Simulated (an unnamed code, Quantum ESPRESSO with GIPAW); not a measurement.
# AlN: reducing one 27Al shielding tensor by hand

A GIPAW calculation (PBEsol, plane-wave PAW, Quantum ESPRESSO with GIPAW in a patched development version; no macroscopic shape term) gives this shielding tensor, in ppm and Cartesian axes, for one Al site of AlN (atom 1; AlN5; site symmetry -6m2):

```
    554.03        0.00        0.00
      0.00      554.03        0.00
      0.00        0.00      403.65
```

The cell is the P6_3/mmc form of a database entry, atoms relaxed, static and at 0 K.

**Task.** Find the isotropic shielding, the principal values, span and skew, and the reduced anisotropy and asymmetry.

1. The isotropic value is a third of the trace: (554.03 + 554.03 + 403.65) / 3 = 503.9 ppm.

2. Line positions depend to first order on the symmetric part alone, (σ + σᵀ)/2, which here differs from the tensor by rounding at most. Less the isotropic value it is

```
     50.13        0.00        0.00
      0.00       50.13        0.00
      0.00        0.00     -100.25
```

3. For this traceless matrix D, let p = tr(D²)/6 = 2513 and q = det(D)/2 = -125952. With φ = arccos(q / p^(3/2)) / 3 = 60.00°, the eigenvalues are 2√p cos(φ + 120°·m): 50.1, 50.1 and -100.3. So σ11 = 403.6, σ22 = 554.0 and σ33 = 554.0 ppm.

4. Span Ω = σ33 − σ11 = 150.4 ppm. Skew κ = 3(σ_iso − σ22)/Ω = -1.00.

5. In the Haeberlen order, zz is the value farthest from σ_iso (403.6), yy the nearest (554.0). The reduced anisotropy is σ_zz − σ_iso = -100.3 ppm and η = (σ_yy − σ_xx)/(σ_zz − σ_iso) = 0.00. η = 0 and κ = ±1 follow from the axis through the site.

6. From the shielding alone, a static powder pattern of a rigid site is 150.4 ppm wide, with its peak 0.0 ppm from the most shielded edge; the quadrupolar coupling of this nucleus reshapes it and can swamp it.

Measured cost of this study's runs, whether or not they are used above (PBEsol, AlN, 4 atoms, k-mesh 8×8×6, cutoff 55 Ry), all on 2 MPI ranks of Arm Neoverse V2, shared host:

| program | run | wall time |
| --- | --- | --- |
| Quantum ESPRESSO's pw.x | SCF | 16 s |
| Quantum ESPRESSO's gipaw.x | NMR shieldings | 93 s |

Each time is that of one step. Some steps read the files of earlier runs, which need not all be listed here.

[Banner, clock, file and message-heading lines were taken out of the pw.x and gipaw.x logs.]

[Logs are printed without paths, hosts, clocks, repeated set-up lines and the standing remarks that a program may print on its own settings, such as how far it seeks lower states.]

[Hosts, paths, dates, database ids (printed as entryN), source tags and the programs' standing remarks are cut or masked in the printed files.]

[This study's Quantum ESPRESSO runs used a patched development version (8.0dev).]
